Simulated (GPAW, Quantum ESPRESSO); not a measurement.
# Near-edge structure at the O K edge of AlHO2 (delta-AlOOH, Pmn2_1), part 2 of 6

Aim: the O K edge of AlHO2 (delta-AlOOH, Pmn2_1) by two routes, a Lanczos recursion (XSpectra) and a sum over empty bands (GPAW), to see which features are robust.

Quantum ESPRESSO 7.5 and GPAW 26.7.0; core-hole supercells, plane-wave PAW LDA.

So far. Step 2 (Ground state of the crystal (Quantum ESPRESSO)): The mesh shows a gap of 5.95 eV, so the hole is first treated in a charged cell, without the excited electron. Step 3 (Spectrum without a core hole, O atom 3 (Quantum …): Main maxima below 24 eV (height): 8.4 eV (3.16), 13.6 eV (0.56), 17.6 eV (0.55) and 22.3 eV (0.75). A K edge sees empty p states on the absorber.

## 6. The atom with a core hole (Quantum ESPRESSO)

Level of this step: all-electron atom with a core hole and its PAW potential, LDA, scalar-relativistic (Quantum ESPRESSO).

The final state has one core electron fewer, so a PAW data set is made for an atom with that hole.

The input, O.lda-n-kjpaw-1sch.ld1.in:

```
&input
   title='O', zed=8., rel=1, iswitch=3, dft='PZ',
   config='1s1 2s2 2p5'
/
&inputp
   file_pseudopw='O.lda-n-kjpaw-1sch.UPF', author='',
   lpaw=.true.,
   pseudotype=3,
   lloc=-1,
   rcloc=1.1,
   which_augfun='PSQ',
   rmatch_augfun_nc=.true.,
   nlcc=.true.,
   new_core_ps=.true.,
   rcore=0.7,
   tm=.true.,
   zval=7,
   lgipaw_reconstruction=.true., use_paw_as_gipaw=.true.
/
4
2S  1  0  2.00  0.00  1.00  1.30  0.0
2S  1  0  0.00  1.00  1.00  1.30  0.0
2P  2  1  5.00  0.00  0.90  1.35  0.0
2P  2  1  0.00  0.05  0.90  1.35  0.0
```

Command:

```sh
ld1.x < O.lda-n-kjpaw-1sch.ld1.in > O.lda-n-kjpaw-1sch.ld1.out
```

The program printed:

```text
     [... banner and references ...]
PAW data will be used for GIPAW calculation
     --------------------------- All-electron run ----------------------------

     O
     scalar relativistic calculation

     atomic number is  8.00
     dft =PZ   lsd =0 sic =0 latt =0  beta=0.20 tr2=1.0E-14
     Exchange-correlation= PZ
                           (   1   1   0   0   0   0   0)
     mesh =1095 r(mesh) =  99.04343 a.u. xmin = -7.00 dx = 0.01250
     1 Ry =  13.60569312 eV, c = 137.03599908

     n l     nl                  e(Ry)          e(Ha)          e(eV)
     1 0     1S 1( 1.00)       -41.9355       -20.9678      -570.5619
     2 0     2S 1( 2.00)        -1.9275        -0.9637       -26.2246
     2 1     2P 1( 5.00)        -0.8665        -0.4332       -11.7888

     final scf error:  4.0E-15 reached in  24 iterations

     Etot =    -110.050736 Ry,     -55.025368 Ha,   -1497.316544 eV

     Ekin =     109.503055 Ry,      54.751527 Ha,    1489.864957 eV
     Encl =    -270.735536 Ry,    -135.367768 Ha,   -3683.544616 eV
     Eh   =      63.959833 Ry,      31.979916 Ha,     870.217855 eV
     Exc  =     -12.778088 Ry,      -6.389044 Ha,    -173.854739 eV

     normalization and overlap integrals

     s(1S/1S) =  1.000000  <r> =   0.1934  <r2> =    0.0503  r(max) =   0.1266
     s(1S/2S) = -0.000240
     s(2S/2S) =  1.000000  <r> =   1.0741  <r2> =    1.4086  r(max) =   0.8151
     s(2P/2P) =  1.000000  <r> =   1.0981  <r2> =    1.6070  r(max) =   0.7104

     ------------------------ End of All-electron run ------------------------

     --------------------- Generating PAW atomic setup --------------------

      Generating local potential from pseudized AE potential:
      Matching radius rcloc =   1.1000

[...]
(   1   1   0   0   0   0   0)
     mesh =1095 r(mesh) =  99.04343 a.u. xmin = -7.00 dx = 0.01250
     1 Ry =  13.60569312 eV, c = 137.03599908

     n l     nl                  e(Ry)          e(Ha)          e(eV)
[...]
final scf error:  4.0E-15 reached in  24 iterations

     Etot =    -110.050736 Ry,     -55.025368 Ha,   -1497.316544 eV

     Ekin =     109.503055 Ry,      54.751527 Ha,    1489.864957 eV
     Encl =    -270.735536 Ry,    -135.367768 Ha,   -3683.544616 eV
     Eh   =      63.959833 Ry,      31.979916 Ha,     870.217855 eV
     Exc  =     -12.778088 Ry,      -6.389044 Ha,    -173.854739 eV

     normalization and overlap integrals

     s(1S/1S) =  1.000000  <r> =   0.1934  <r2> =    0.0503  r(max) =   0.1266
     s(1S/2S) = -0.000240
     s(2S/2S) =  1.000000  <r> =   1.0741  <r2> =    1.4086  r(max) =   0.8151
     s(2P/2P) =  1.000000  <r> =   1.0981  <r2> =    1.6070  r(max) =   0.7104

     ------------------------ End of All-electron run ------------------------

     ---------------------- Testing the pseudopotential ----------------------

     O
     scalar relativistic calculation

     atomic number is  8.00   valence charge is  7.00
     dft = SLA  PZ   NOGX NOGC   lsd =0 sic =0 latt =0  beta=0.20 tr2=1.0E-14
     mesh =1095 r(mesh) =  99.04343 xmin = -7.00 dx = 0.01250

     n l     nl             e AE (Ry)        e PS (Ry)    De AE-PS (Ry)
     1 0     2S   1( 2.00)       -1.92747       -1.92748        0.00000
     2 1     2P   1( 5.00)       -0.86646       -0.86647        0.00001

     eps = 5.7E-18  iter =  4

     Etot =    -110.050736 Ry,     -55.025368 Ha,   -1497.316544 eV
     Etotps =   -50.907907 Ry,     -25.453954 Ha,    -692.637362 eV

     Ekin =      48.297585 Ry,      24.148792 Ha,     657.122117 eV
     Encl =    -128.150435 Ry,     -64.075217 Ha,   -1743.575486 eV
     Ehrt =      41.723026 Ry,      20.861513 Ha,     567.670689 eV
     Ecxc =     -12.778083 Ry,      -6.389042 Ha,    -173.854681 eV
     (Ecc =      -0.066544 Ry,      -0.033272 Ha,      -0.905381 eV)

     ---------------------- End of pseudopotential test ----------------------
```

It took 0.61 s on 1 MPI rank of Arm Neoverse V2, shared host; peak memory 0.12 GiB.

Removing the core electron and adding it to the valence shell costs the free atom 530.6 eV.

## 7. Supercell with FCH, O atom 3 (Quantum ESPRESSO)

The holes are 5.1 Å apart. The excited electron is left out and a uniform background balances the charge.

The input, scf.in:

```
&control
   calculation='scf', prefix='x', pseudo_dir='../pp', outdir='tmp', tprnfor=.true.
/
&system
   ibrav=0, nat=16, ntyp=4, nbnd=36
   ecutwfc=50, ecutrho=360
   occupations='fixed'
   tot_charge=1
/
&electrons
   conv_thr=1.6e-07, electron_maxstep=120
   mixing_beta=0.5
/
ATOMIC_SPECIES
Al 1.0 Al.lda-nl-kjpaw.UPF
O0 1.0 O.lda-n-kjpaw-1sch.UPF
O 1.0 O.lda-n-kjpaw.UPF
H 1.0 H.lda-n-kjpaw.UPF
CELL_PARAMETERS angstrom
  -2.83203000 4.22417000 0.00000000
  -2.83203000 -4.22417000 0.00000000
  2.83203000 0.00000000 4.71247000
ATOMIC_POSITIONS crystal
Al   0.13745000 0.86255000 0.50000000
Al   0.63745000 0.36255000 0.50000000
Al   0.36255000 0.63745000 0.00000000
Al   0.86255000 0.13745000 0.00000000
O0   0.67610000 0.67690000 0.85300000
O    0.17610000 0.17690000 0.85300000
O    0.17690000 0.17610000 0.35300000
O    0.67690000 0.67610000 0.35300000
O    0.07735000 0.57865000 0.15600000
O    0.57735000 0.07865000 0.15600000
O    0.57865000 0.07735000 0.65600000
O    0.07865000 0.57735000 0.65600000
H    0.34160000 0.14180000 0.98340000
H    0.84160000 0.64180000 0.98340000
H    0.64180000 0.84160000 0.48340000
H    0.14180000 0.34160000 0.48340000
K_POINTS automatic
4 4 4 0 0 0
```

Command:

```sh
OMP_NUM_THREADS=1 mpirun --oversubscribe --bind-to none -np 4 pw.x -nk 4 -in scf.in > scf.out
```

The program printed:

```text
     [... banner and references ...]
[banner, memory and clock lines left out]
using ibrav=0 with symmetry is DISCOURAGED, use correct ibrav instead

     G-vector sticks info

     bravais-lattice index     =            0
     lattice parameter (alat)  =       9.6105  a.u.
     unit-cell volume          =     760.8770 (a.u.)^3
     number of atoms/cell      =           16
     number of atomic types    =            4
     number of electrons       =        64.00
     number of Kohn-Sham states=           36
     kinetic-energy cutoff     =      50.0000  Ry
     charge density cutoff     =     360.0000  Ry
     scf convergence threshold =      1.6E-07
     mixing beta               =       0.5000
     number of iterations used =            8  plain     mixing
     Exchange-correlation= SLA  PZ   NOGX NOGC
                           (   1   1   0   0   0   0   0)

     celldm(1)=   9.610517  celldm(2)=   0.000000  celldm(3)=   0.000000
     celldm(4)=   0.000000  celldm(5)=   0.000000  celldm(6)=   0.000000

     crystal axes: (cart. coord. in units of alat)
               a(1) = (  -0.556865   0.830603   0.000000 )
               a(2) = (  -0.556865  -0.830603   0.000000 )
               a(3) = (   0.556865   0.000000   0.926618 )

     reciprocal axes: (cart. coord. in units 2 pi/alat)
               b(1) = ( -0.897884  0.601972  0.539597 )
               b(2) = ( -0.897884 -0.601972  0.539597 )
               b(3) = (  0.000000  0.000000  1.079193 )

     PseudoPot. #1 for Al:     Pseudo is Projector augmented-wave + core cor, Zval =  3.0

     ../pp/O.lda-n-kjpaw-1sch.UPF
     Pseudo is Projector augmented-wave + core cor, Zval =  7.0
     Shape of augmentation charge: PSQ
[...]
Davidson diagonalization with overlap
     ethr =  2.47E-09,  avg # of iterations =  4.7

     total energy              =    -493.61848615 Ry
     estimated scf accuracy    <       0.00000044 Ry

     iteration # 15     ecut=    50.00 Ry     beta= 0.50
     Davidson diagonalization with overlap
     ethr =  6.83E-10,  avg # of iterations =  4.6

     End of self-consistent calculation

          k = 0.0000 0.0000 0.0000 (  4561 PWs)   bands (ev):

   -17.5237 -12.5415 -11.0874 -10.9404 -10.0439  -9.7555  -9.6862  -9.5683
    -4.3360  -2.9586  -2.6427  -0.5958   0.1518   0.5634   0.9688   1.5855
     1.6334   2.6837   2.9771   3.6783   3.7383   4.2253   4.5802   4.6603
     4.8671   5.1083   5.4937   5.6234   5.9038   6.0839   6.2144   6.6076
    11.8247  15.2158  15.2906  15.4954

     [... bands of 23 further k-points ...]

     highest occupied, lowest unoccupied level (ev):     6.6097   11.8247

!    total energy              =    -493.61848641 Ry
     total all-electron energy =     -3099.873801 Ry
     estimated scf accuracy    <       0.00000006 Ry

     The total energy is the sum of the following terms:
     one-electron contribution =     -63.41841262 Ry
     hartree contribution      =      76.63612089 Ry
     xc contribution           =     -74.63537287 Ry
     ewald contribution        =    -236.04591854 Ry
     one-center paw contrib.   =    -196.15490328 Ry

     convergence has been achieved in  15 iterations

     Forces acting on atoms (cartesian axes, Ry/au):

     atom    1 type  1   force =    -0.00000000   -0.00954785    0.00282881
     atom    2 type  1   force =    -0.00000000    0.06356663   -0.09971418
     atom    3 type  1   force =     0.07620236   -0.06189752    0.03541454
[...]
atom   15 type  4   force =    -0.01061128   -0.01394776   -0.00188713
     atom   16 type  4   force =     0.01061128   -0.01394776   -0.00188713

     Total force =     0.281991     Total SCF correction =     0.000118

     XML data file, charge density, pseudopotentials, collected wavefunctions
```

It took 50 s on 4 MPI ranks; peak memory 0.13 GiB.

Energy with the hole: -42175.932 eV, cores included.

(Continued in part 3 of 6.)

[Banner, clock and machine lines of the logs are left out without a mark of their own.]

[Logs are printed without paths, hosts, clocks, repeated set-up lines and the standing remarks that a program may print on its own settings, such as how far it seeks lower states.]

[Hosts, paths, dates, database ids (printed as entryN), source tags and the programs' standing remarks are cut or masked in the printed files.]

[Lists of maxima count a maximum above −3 eV only where it reaches 4 % of the highest in the window and stands out from its surroundings by 2 % of it (1.5 % where it reaches 55 %); shoulders and weaker maxima are passed over, and of the rest the first, up to two pre-edge ones and the few strongest are named.]
